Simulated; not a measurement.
# Tc of NbAs (I4_1md) from its phonons, part 2 of 2

Wanted: λ, ω_log and Tc of NbAs (I4_1md). The cell shown first is a relaxed one, from steps not shown here.

DFT PBE, scalar-relativistic, plane waves, PAW; PAW set soft_1.

So far, coupling constant λ: step 2 (resistivity: q 4×4×4, k 12×12×12, scattering 16×16×16) 0.0418; step 3 (k-mesh 16×16×16, scattering mesh 20×20×20) 0.0347. Also log mean phonon energy ħω_log (meV): step 2 22.2; step 3 22.1.

## (4) Resistivity: q 4×4×4, k 20×20×20, scattering 28×28×28

The next rung changes the k mesh of the density and its response; the scattering mesh, which samples the Fermi surface.

input.yaml reads:

```yaml
crystal:
  lattice:
    - [-1.7365171073, 1.7365171073, 5.8756678163]
    - [1.7365171073, -1.7365171073, 5.8756678163]
    - [1.7365171073, 1.7365171073, -5.8756678163]
  atoms:
    - { symbol: Nb, position: [-0.0010995748, -0.0010995748, 0.0] }
    - { symbol: Nb, position: [0.7489004252, 0.2489004252, 0.5] }
    - { symbol: As, position: [0.4170995748, 0.4170995748, 0.0] }
    - { symbol: As, position: [0.1670995748, 0.6670995748, 0.5] }
kpoints:
  mp_grid: { grid: [20, 20, 20] }
hamiltonian:
  xc: pbe
  pseudopotentials: { kind: paw, paw: { folder: soft_1 } }
scf:
  occupations: { method: methfessel_paxton, width: 0.2 }
output:
  eigenvalues: true
phonons:
  method: dfpt
  qmesh: [4, 4, 4]
  temperatures: { t_max: 1000, t_step: 50 }
  qpath:
    path:
      - [0.0, 0.0, 0.0]
      - [0.0, 0.0, 0.5]
      - [0.25, 0.25, 0.25]
      - [0.0, 0.5, 0.0]
      - [0.0, 0.0, 0.0]
      - [0.5, 0.5, -0.5]
    npoints: 6
  electrical_resistivity:
    mesh: [28, 28, 28]
    temperatures: [20.0, 50.0, 80.0, 100.0, 150.0, 200.0, 273.0, 300.0, 400.0, 500.0, 600.0, 800.0]
  superconductivity: { mesh: [28, 28, 28] }
```

The run is started by

```
dft run input.yaml --threads 16 --pin off --max-ram 92160MiB --backend cuda --events-out ev --progress --plain --runs-dir out --max-vram 78GiB
```

Numbers of over 12 decimals in the logs are rounded to 6 here.

What it wrote:

```text
[...]
Crystal: 4 atoms, lattice volume = 70.872 Å³
Basis set: ecut = 420 eV, 1395 PW (Γ), exchange–correlation on 96×96×96 points (8 copies of the dense FFT grid, shifted against one another)
Bands: 34, of which v1, the nominal top of the filled ones, is band 28 counted from 1 (27 counted from 0)
Symmetry: 8 space group operations
k-points: 641 of 8000 (time reversal used)
[...]
SCF iter   1: F=—  HF=-18820.290041 eV  |F-HF|=—  |Δ(HF+E_count)|=         —  Δρ=5.23e-2  dr2=2.05e0  ethr=3.10e-3  ⟨swp⟩=5.0  Hψ=78323  notcnv=0
[...]
SCF iter   2: F=—  HF=-18819.890450 eV  |F-HF|=—  |Δ(HF+E_count)|=   4.00e-1  S|Δr|=    0.00e0  Δρ=3.25e-2  dr2=7.45e-1  ethr=3.10e-3  ⟨swp⟩=2.0  Hψ=30410  notcnv=0  defer=62
[...]
SCF iter  11: F=-18819.686052 eV  HF=-18819.686052 eV  |F-HF|=0.00e0  |Δ(HF+E_count)|=  1.82e-11  S|Δr|=    0.00e0  Δρ=6.22e-8  dr2=3.51e-12  ethr=1.00e-12  ⟨swp⟩=5.3  Hψ=90960  notcnv=0
[...]
SCF 1 converged in 11 iterations: F = -18819.686052 eV  dr2 = 3.51e-12
[...]
SCF iter   2: F=—  HF=-18819.686052 eV  |F-HF|=—  |Δ(HF+E_count)|=   1.25e-4  S|Δr|=    0.00e0  Δρ=1.58e-7  dr2=9.05e-12  ethr=1.00e-12  ⟨swp⟩=3.3  Hψ=107455  notcnv=0
[...]
SCF 2 converged in 3 iterations: F = -18819.686052 eV  dr2 = 5.72e-12
[...]
SCF 3 converged in 11 iterations: F = -18819.686052 eV  dr2 = 3.51e-12
[...]
SCF converged after 11 iterations
[...]
vibrations of 64 cells: unjudged by the run; compare a larger repeat
[...]
--- Superconductivity: potentials and phonons of a 4×4×4 supercell ---
           mesh         λ    ħω_log (meV)  μ* declared at (meV)
       28×28×28    0.0252          22.117               26.073
       14×14×14    0.0492          22.179               26.065
          7×7×7    0.0886          22.388               25.768
  λ by the species' shares of the modes' patterns: Nb 0.0126, As 0.0126
[...]
0.08          -             -    none_found    none_found    none_found    none_found     none_found
      0.10          -             -    none_found    none_found    none_found    none_found     none_found
      0.12          -             -    none_found    none_found    none_found    none_found     none_found
      0.13          -             -    none_found    none_found    none_found    none_found     none_found
      0.14          -             -    none_found    none_found    none_found    none_found     none_found
      0.16          -             -    none_found    none_found    none_found    none_found     none_found
      0.20          -             -    none_found    none_found    none_found    none_found     none_found
  none_found: no transition down to 0.1 K
[...]
vibrations of 64 cells: unjudged by the run; compare a larger repeat
[...]
```

Elapsed: 5.1 min, on 1 × NVIDIA GB200 with 16 threads of Arm Neoverse V2, shared host; peak memory 15 GiB; 30 min of CPU time.

Numbers from this step:

- zero point energy: 0.1495 eV/cell
- resistivity at 300 K: 49.26 μΩ cm, mean of the axes
- coupling constant λ: 0.0252
- density of states at the Fermi level: 0.09779 states/eV a spin and cell
- log mean phonon energy ħω_log: 22.12 meV
- transport coupling constant λ_tr: 0.02987, 0.02987, 0.02975 (xx, yy, zz)
- Drude plasma energy: 0.7066, 0.7066, 0.9334 eV (xx, yy, zz)
- resistivity times mean free path: 323.7, 323.7, 175 × 10⁻¹⁶ Ω m² (xx, yy, zz)
- second-moment phonon energy ħω₂: 26.07 meV

Transition temperatures:

```
  μ*
0.08
 0.1
0.12
0.13
0.14
0.16
 0.2
```

The Eliashberg function α²F has structure finer than the step of the table below, so its rows give means over 1 meV, whole bins alone (the curve runs from 0.14 to 35.6 meV). Peaks (meV: height): α²F 27.5: 0.0197, 30.3: 0.0286, 31.4: 0.0626, 32.3: 0.0804, 35.1: 0.0305; α²F tr 28.6: 0.0437, 30.3: 0.0339, 30.9: 0.0466, 31.4: 0.0918, 32.3: 0.0992, 33.4: 0.0506, 35.1: 0.0321.

The Eliashberg function α²F by phonon energy; means over each step:

```
phonon energy (meV)      α²F   α²F tr
                  1   3.8e-5   3.8e-5
                  2   1.5e-4   1.3e-4
                  3   2.7e-4   2.1e-4
                  4   4.2e-4   3.3e-4
                  5   6.2e-4   4.8e-4
                  6   8.5e-4   6.2e-4
                  7  0.00100   8.0e-4
                  8  0.00122  0.00102
                  9  0.00185  0.00148
                 10  0.00165  0.00170
                 11  0.00138  0.00126
                 12  0.00128  0.00102
                 13  0.00171  0.00126
                 14  0.00236  0.00211
                 15  0.00358  0.00418
                 16  0.00379  0.00420
                 17  0.00514  0.00614
                 18  0.00985   0.0130
                 19  0.00638  0.00797
                 20  0.00654  0.00834
                 21  0.00714  0.00805
                 22  0.00945   0.0119
                 23  0.00928  0.00965
                 24   0.0104   0.0126
                 25  0.00586  0.00942
                 26  0.00599  0.00873
                 27   0.0129   0.0147
                 28   0.0137   0.0158
                 29   0.0156   0.0213
                 30   0.0206   0.0233
                 31   0.0324   0.0451
                 32   0.0558   0.0665
                 33   0.0282   0.0397
                 34   0.0114   0.0152
                 35   0.0192   0.0192
```

The Eliashberg function α²F has structure finer than the step of the table below, so its rows give means over 1 meV, whole bins alone (the curve runs from 0.14 to 35.6 meV). Peaks (meV: height): α²F 27.5: 0.0197, 30.3: 0.0286, 31.4: 0.0626, 32.3: 0.0804, 35.1: 0.0305; Nb 27.5: 0.0115, 30.3: 0.0151, 31.4: 0.0296, 32.3: 0.0342, 35.1: 0.0127; As 31.4: 0.033, 32.3: 0.0462, 35.1: 0.0178.

Table of Eliashberg function α²F by phonon energy; means over each step:

```
phonon energy (meV)      α²F       Nb       As
                  1   3.8e-5   1.2e-5        0
                  2   1.5e-4   9.8e-5   8.2e-5
                  3   2.7e-4   1.4e-4   1.0e-4
                  4   4.2e-4   2.3e-4   1.9e-4
                  5   6.2e-4   3.5e-4   2.8e-4
                  6   8.5e-4   4.6e-4   3.9e-4
                  7  0.00100   5.5e-4   4.8e-4
                  8  0.00122   6.8e-4   5.8e-4
                  9  0.00185  0.00101   8.6e-4
                 10  0.00165   9.0e-4   7.9e-4
                 11  0.00138   7.3e-4   6.4e-4
                 12  0.00128   6.8e-4   6.0e-4
                 13  0.00171   8.8e-4   8.1e-4
                 14  0.00236  0.00122  0.00113
                 15  0.00358  0.00180  0.00178
                 16  0.00379  0.00188  0.00191
                 17  0.00514  0.00261  0.00253
                 18  0.00985  0.00500  0.00480
                 19  0.00638  0.00322  0.00319
                 20  0.00654  0.00319  0.00335
                 21  0.00714  0.00337  0.00380
                 22  0.00945  0.00441  0.00507
                 23  0.00928  0.00505  0.00422
                 24   0.0104  0.00588  0.00446
                 25  0.00586  0.00417  0.00168
                 26  0.00599  0.00445  0.00152
                 27   0.0129  0.00782  0.00505
                 28   0.0137  0.00748  0.00623
                 29   0.0156  0.00770  0.00786
                 30   0.0206   0.0106   0.0100
                 31   0.0324   0.0155   0.0169
                 32   0.0558   0.0247   0.0311
                 33   0.0282   0.0117   0.0165
                 34   0.0114  0.00447  0.00695
                 35   0.0192  0.00796   0.0113
```

## (5) Summary of results

```yaml
meshes: q 4×4×4, k 20×20×20, scattering 28×28×28
coupling_constant_lambda: 0.0252
log_mean_phonon_energy_omega_log: 22.1 meV
```

In the last run (PBE, q 4×4×4, k 20×20×20, scattering 28×28×28), with λ = 0.025 and ħω_log = 22.1 meV, Tc at μ* = 0.13 is under 1 mK by the formulas. In that run Allen and Dynes's formula gives no transition above 0.05 K at μ* = 0.10 or more. By the run's own test λ is not converged in the fine mesh: it moves by 95 % between the two finest. The run's transport test calls it not converged in the mesh; ρ(300 K) moves by 10 % in the component that moves most. Over the runs, λ takes the values 0.0418, 0.0347 and 0.0252, in the order shown. The crystal may be a metal at this level alone.  μ* is a typed number, phonons are harmonic, and spin fluctuations are left out; with λ this near or under μ*(1 + 0.62 λ), the formulas give Tc only to its order of magnitude, or none.

[Logs are printed without paths, hosts, clocks, repeated set-up lines and the standing remarks that a program may print on its own settings, such as how far it seeks lower states.]

[Hosts, paths, dates, database ids (printed as entryN), source tags and the programs' standing remarks are cut or masked in the printed files.]
